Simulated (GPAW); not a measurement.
# AlGaAs2 (R3m): changed settings of a GW run in GPAW

A base run on AlGaAs2 (R3m), then changed inputs.

Method: LDA and many-body steps on it, plane waves, in GPAW 26.7.0.

## Step 1: Starting point

The structure is trigonal, space group R3m (No. 160). Conventional cell: a = 4.011 Å, b = 4.011 Å, c = 19.638 Å, α = 90.00°, β = 90.00°, γ = 120.00°. Al has 4 As at 2.45 to 2.46 Å nearest. Nearest to Ga lie 4 As at 2.46 Å. Nearest to As lie 1 Al at 2.46 Å and 3 Ga at 2.46 Å. Nearest to As lie 3 Al at 2.45 Å and 1 Ga at 2.46 Å. Farther neighbours are not listed.

Structure file:

```
Al Ga As
1.0
     2.00566    1.15797    6.54588
    -2.00566    1.15797    6.54588
     0.00000   -2.31594    6.54588
Al Ga As
1 1 2
Direct
  0.99976 0.99976 0.99976
  0.50013 0.50013 0.50013
  0.12484 0.12484 0.12484
  0.62527 0.62527 0.62527
```

The cell and positions are those that the Materials Project relaxed with its own functionals (PBE, PBE+U or r2SCAN), kept fixed.

## Step 2: Base

This step: GPAW 26.7.0; G0W0 on LDA, plane waves, PAW.

Now the one-shot GW correction: screening in the RPA, then the self-energy of the levels asked for.

Contents of run.py:

```python
import json
import numpy as np
from gpaw.mpi import world
from gpaw.response.g0w0 import G0W0

gw = G0W0('full.gpw',
    filename='gw',
    kpts=[0],
    bands=(6, 10),
    ecut=24,
    nbands=24,
    integrate_gamma='WS',
    ppa=True)
gw.calculate()
res = {mode: {k: v for k, v in r.items() if k != 'sigma_eskwn'}
       for mode, r in gw.all_results.items()}

if world.rank == 0:
    with open('result.json', 'w') as f:
        json.dump(res, f, default=lambda x: x.tolist())
```

Started as:

```console
$ mpirun -n 4 gpaw python run.py
```

Numbers of over 12 decimals in the logs are rounded to 6 here.

Output:

```text
Using integrator: PointIntegrator
FrequencyGridDescriptor(from 0.000+0.000j to 0.000+27.211j eV, 2 points)
Nonperiodic BCs:  [False False False]
Using integrator: PointIntegrator
FrequencyGridDescriptor(from 0.000+0.000j to 0.000+27.211j eV, 2 points)
Nonperiodic BCs:  [False False False]
  ___  _ _ _
 |   || | | |
 | | || | | |
 |__ ||_____|
 |___|

BZ k-points: Symmetries present (total): 6

  [... matrices ...]
64 k-points: 4 x 4 x 4 Monkhorst-Pack grid + [1/8,1/8,1/8]
13 k-points in the irreducible part of the Brillouin zone
       k-points in crystal coordinates                weights
   0:     0.00000000    0.00000000    0.00000000          1/64
   1:     0.25000000    0.00000000   -0.25000000          6/64
   2:     0.25000000    0.00000000    0.00000000          6/64
   3:     0.25000000    0.25000000   -0.25000000          6/64
   4:     0.25000000    0.25000000    0.00000000          6/64
   5:     0.25000000    0.25000000    0.25000000          2/64
   6:     0.50000000    0.00000000    0.00000000          3/64
   7:     0.50000000    0.25000000   -0.25000000          6/64
   8:     0.50000000    0.25000000    0.00000000         12/64
   9:     0.50000000    0.25000000    0.25000000          6/64
          ...
  12:     0.50000000    0.50000000    0.50000000          1/64

Distributing spins, k-points and bands (1 x 1 x 4) over 4 processes
Number of blocks: 1

Quasi particle states:
k-points (IBZ indices): [0]
Band range: (6, 10)
  [... matrices ...]
Computational parameters:
Plane wave cut-off: 24 eV
Number of bands: 24
Coulomb cutoff: None
Broadening: 0.1 eV

fxc modes: GW
Kernel: RPA
Using Godby-Needs plasmon-pole approximation:
  Fitting energy: i*E0, E0 = 1.000 Hartree
Summing all q:

Calculating screened Coulomb potential
No Coulomb truncation
FrequencyGridDescriptor(from 0.000+0.000j to 0.000+27.211j eV, 2 points)
Removing empty qpoint cache files...

Calculating chi0 body with:
    Ground state adapter containing:
    Number of spins: 1
    Number of kpoints: 64
    Number of irreducible kpoints: 13
    Number of completely occupied states: 8
    Number of partially occupied states: 8
    Occupied states memory: 5.233765 M / cpu

    Linear response parametrization:
    q_c: [0.0, 0.0, 0.0]
    Number of frequency points: 2
    Planewave cutoff: 24.0
    Number of bands: 24
    Number of planewaves: 29
    Broadening (eta): 1e-06
    comm.size: 4
    kncomm.size: 4
    blockcomm.size: 1

    Memory estimate of potentially large arrays:
        chi0_wGG: 0.025665 M / cpu
Integrating chi0 body.

Symmetries of q_c:
    Direct symmetries (Uq -> q): 6
    Indirect symmetries (TUq -> q): 6
In total 12 allowed symmetries.

  [... matrices ...]
13 groups of equivalent kpoints. 79.6875% reduction.

Integral kind: response function
Integrating chi0 head and wings.

Symmetries of q_c:
    Direct symmetries (Uq -> q): 6
    Indirect symmetries (TUq -> q): 6
In total 12 allowed symmetries.

  [... matrices ...]
13 groups of equivalent kpoints. 79.6875% reduction.

Integral kind: response function wings

Calculating chi0 body with:
    Ground state adapter containing:
    Number of spins: 1
    Number of kpoints: 64
    Number of irreducible kpoints: 13
    Number of completely occupied states: 8
    Number of partially occupied states: 8
    Occupied states memory: 5.233765 M / cpu

[... the further q-points ...]

Results:
f:      Occupation numbers
eps:     KS-eigenvalues [eV]
vxc:     KS vxc [eV]
exx:     Exact exchange [eV]
sigma:   Self-energies [eV]
dsigma:  Self-energy derivatives
Z:       Renormalization factors
qp:      QP-energies [eV]

k-point 0 (0): (0.000, 0.000, 0.000)                GW
band       f     eps     vxc     exx   sigma  dsigma       Z      qp
                                                                   GW
   6   1.000   4.268 -14.715 -16.128   2.418  -0.249   0.801   5.073
   7   1.000   4.268 -14.715 -16.128   2.417  -0.249   0.801   5.072
   8   0.000   5.007 -15.369 -11.060  -2.193  -0.237   0.809   6.718
   9   0.000   6.050 -13.227  -8.723  -2.722  -0.240   0.806   7.487
```

It took 26 s on 4 MPI ranks of Arm Neoverse V1, shared host; peak memory 1.6 GiB.

Numbers from this step:

| Quantity | Value |
| --- | --- |
| G0W0 gap on the points computed | 1.645 eV |
| least direct G0W0 gap on the computed points | 1.645 eV |
| Z at the valence top | 0.8008 |
| Z at the conduction bottom | 0.8086 |
| starting gap on the mesh | 0.7393 eV |
| k of the valence top | 0, 0, 0 |
| k of the conduction bottom | 0, 0, 0 |

The gap on the mesh goes from 0.74 eV to 1.65 eV, a correction of +0.91 eV.

## Step 3: Fit frequency of the plasmon pole

run.py: that of step 2 with these lines changed.

```diff
@@ -9,6 +9,7 @@
     bands=(6, 10),
-    ecut=24,
-    nbands=24,
+    ecut=32,
+    nbands=37,
     integrate_gamma='WS',
-    ppa=True)
+    ppa=True,
+    E0=10.0)
 gw.calculate()
```

Started as:

```console
$ mpirun -n 4 gpaw python run.py
```

Output:

```text
Using integrator: PointIntegrator
FrequencyGridDescriptor(from 0.000+0.000j to 0.000+10.000j eV, 2 points)
Nonperiodic BCs:  [False False False]
Using integrator: PointIntegrator
FrequencyGridDescriptor(from 0.000+0.000j to 0.000+10.000j eV, 2 points)
Nonperiodic BCs:  [False False False]
  ___  _ _ _
 |   || | | |
 | | || | | |
 |__ ||_____|
 |___|

BZ k-points: Symmetries present (total): 6

  [... matrices ...]
64 k-points: 4 x 4 x 4 Monkhorst-Pack grid + [1/8,1/8,1/8]
13 k-points in the irreducible part of the Brillouin zone
       k-points in crystal coordinates                weights
   0:     0.00000000    0.00000000    0.00000000          1/64
   1:     0.25000000    0.00000000   -0.25000000          6/64
   2:     0.25000000    0.00000000    0.00000000          6/64
[...]
9:     0.50000000    0.25000000    0.25000000          6/64
          ...
  12:     0.50000000    0.50000000    0.50000000          1/64

Distributing spins, k-points and bands (1 x 1 x 4) over 4 processes
Number of blocks: 1

Quasi particle states:
k-points (IBZ indices): [0]
Band range: (6, 10)
  [... matrices ...]
Computational parameters:
Plane wave cut-off: 32 eV
Number of bands: 37
Coulomb cutoff: None
Broadening: 0.1 eV

fxc modes: GW
Kernel: RPA
Using Godby-Needs plasmon-pole approximation:
  Fitting energy: i*E0, E0 = 0.367 Hartree
Summing all q:

Calculating screened Coulomb potential
No Coulomb truncation
FrequencyGridDescriptor(from 0.000+0.000j to 0.000+10.000j eV, 2 points)
Removing empty qpoint cache files...

Calculating chi0 body with:
    Ground state adapter containing:
    Number of spins: 1
    Number of kpoints: 64
    Number of irreducible kpoints: 13
    Number of completely occupied states: 8
    Number of partially occupied states: 8
    Occupied states memory: 5.233765 M / cpu

    Linear response parametrization:
    q_c: [0.0, 0.0, 0.0]
    Number of frequency points: 2
    Planewave cutoff: 32.0
    Number of bands: 37
    Number of planewaves: 37
    Broadening (eta): 1e-06
    comm.size: 4
    kncomm.size: 4
    blockcomm.size: 1

    Memory estimate of potentially large arrays:
        chi0_wGG: 0.041779 M / cpu
Integrating chi0 body.

Symmetries of q_c:
    Direct symmetries (Uq -> q): 6
    Indirect symmetries (TUq -> q): 6
In total 12 allowed symmetries.

  [... matrices ...]
13 groups of equivalent kpoints. 79.6875% reduction.

Integral kind: response function
Integrating chi0 head and wings.

Symmetries of q_c:
    Direct symmetries (Uq -> q): 6
    Indirect symmetries (TUq -> q): 6
In total 12 allowed symmetries.

  [... matrices ...]
13 groups of equivalent kpoints. 79.6875% reduction.

Integral kind: response function wings

Calculating chi0 body with:
    Ground state adapter containing:
    Number of spins: 1
    Number of kpoints: 64
    Number of irreducible kpoints: 13
    Number of completely occupied states: 8
    Number of partially occupied states: 8
    Occupied states memory: 5.233765 M / cpu

    Linear response parametrization:
[... the further q-points ...]

Results:
f:      Occupation numbers
eps:     KS-eigenvalues [eV]
vxc:     KS vxc [eV]
exx:     Exact exchange [eV]
sigma:   Self-energies [eV]
dsigma:  Self-energy derivatives
Z:       Renormalization factors
qp:      QP-energies [eV]

k-point 0 (0): (0.000, 0.000, 0.000)                GW
band       f     eps     vxc     exx   sigma  dsigma       Z      qp
                                                                   GW
   6   1.000   4.268 -14.715 -16.128   2.117  -0.277   0.783   4.819
   7   1.000   4.268 -14.715 -16.128   2.116  -0.277   0.783   4.819
   8   0.000   5.007 -15.369 -11.060  -2.440  -0.265   0.791   6.485
   9   0.000   6.050 -13.227  -8.723  -3.011  -0.269   0.788   7.226
```

It took 37 s on 4 MPI ranks; peak memory 1.4 GiB; 2.5 min of CPU time.

Numbers from this step:

```
G0W0 gap on the points computed              : 1.665 eV
least direct G0W0 gap on the computed points : 1.665 eV
Z at the valence top                         : 0.7831
Z at the conduction bottom                   : 0.7907
starting gap on the mesh                     : 0.7393 eV
k of the valence top                         : 0, 0, 0
k of the conduction bottom                   : 0, 0, 0
```

Against G0W0 in GPAW (4×4×4 mesh, 24 bands, screening to 24 eV, Godby-Needs plasmon pole), the gap moves by +0.020 eV.

## Step 4: Bands and relbands together

run.py: that of step 3 with these lines changed.

```diff
@@ -13,3 +13,3 @@
     ppa=True,
-    E0=10.0)
+    relbands=(-1, 1))
 gw.calculate()
```

Started as:

```console
$ mpirun -n 4 gpaw python run.py
```

Output:

```text
Using integrator: PointIntegrator
FrequencyGridDescriptor(from 0.000+0.000j to 0.000+27.211j eV, 2 points)
Nonperiodic BCs:  [False False False]
Using integrator: PointIntegrator
FrequencyGridDescriptor(from 0.000+0.000j to 0.000+27.211j eV, 2 points)
Nonperiodic BCs:  [False False False]

--- the script ended with ---
ValueError: Use bands or relbands!
```

Wall time 12 s (4 MPI ranks); peak memory 0.62 GiB.

The run stopped with an error after 12 s.

The program's words: ValueError: Use bands or relbands!

The fault put into this input: bands and relbands together.

## Step 5: Side by side

Times are wall times on 4 MPI ranks of Arm Neoverse V1, shared host, good to a factor of about two.

| run | mesh | bands | screening cutoff (eV) | DFT gap (eV) | gap on the mesh (eV) | direct (eV) | time |
| --- | --- | --- | --- | --- | --- | --- | --- |
| base | 4×4×4 | 24 | 24 | 0.739 | 1.645 | 1.645 | 26 s |
| fit frequency of the plasmon pole | 4×4×4 | 37 | 32 | 0.739 | 1.665 | 1.665 | 37 s |

## Step 6: Summary of results

* base: 1.645 eV
* fit frequency of the plasmon pole: 1.665 eV
* known limits: not at the basis limit; no spin-orbit coupling

What this shows: Fit frequency of the plasmon pole: +0.020 eV against base (keys changed: ecut_chi, nbands and E0; the shift is their joint effect). Bands and cutoff are finite, so the gap is not at the basis limit. The miss can reach some tenths of an eV and take either sign; the mesh is an error of its own. These stock PAW sets were not made for GW; the filled d or f shell of As and Ga lies in the frozen core, which bears on start and correction. In the G0W0 runs levels were corrected at 1 k point alone, so a gap called «on the mesh» is the least over those, and an edge elsewhere would be missed. The many-body steps are scalar-relativistic: spin-orbit coupling is not in them.

[Paths, hosts, dates, memory and timing lines, banners, echoed tables and standing remarks are left out of the program output.]

[Logs are printed without paths, hosts, clocks, repeated set-up lines and the standing remarks that a program may print on its own settings, such as how far it seeks lower states.]

[Runs of the session that timed out or met a known fault of the program may be left out.]

[Hosts, paths, dates, database ids (printed as entryN), source tags and the programs' standing remarks are cut or masked in the printed files.]
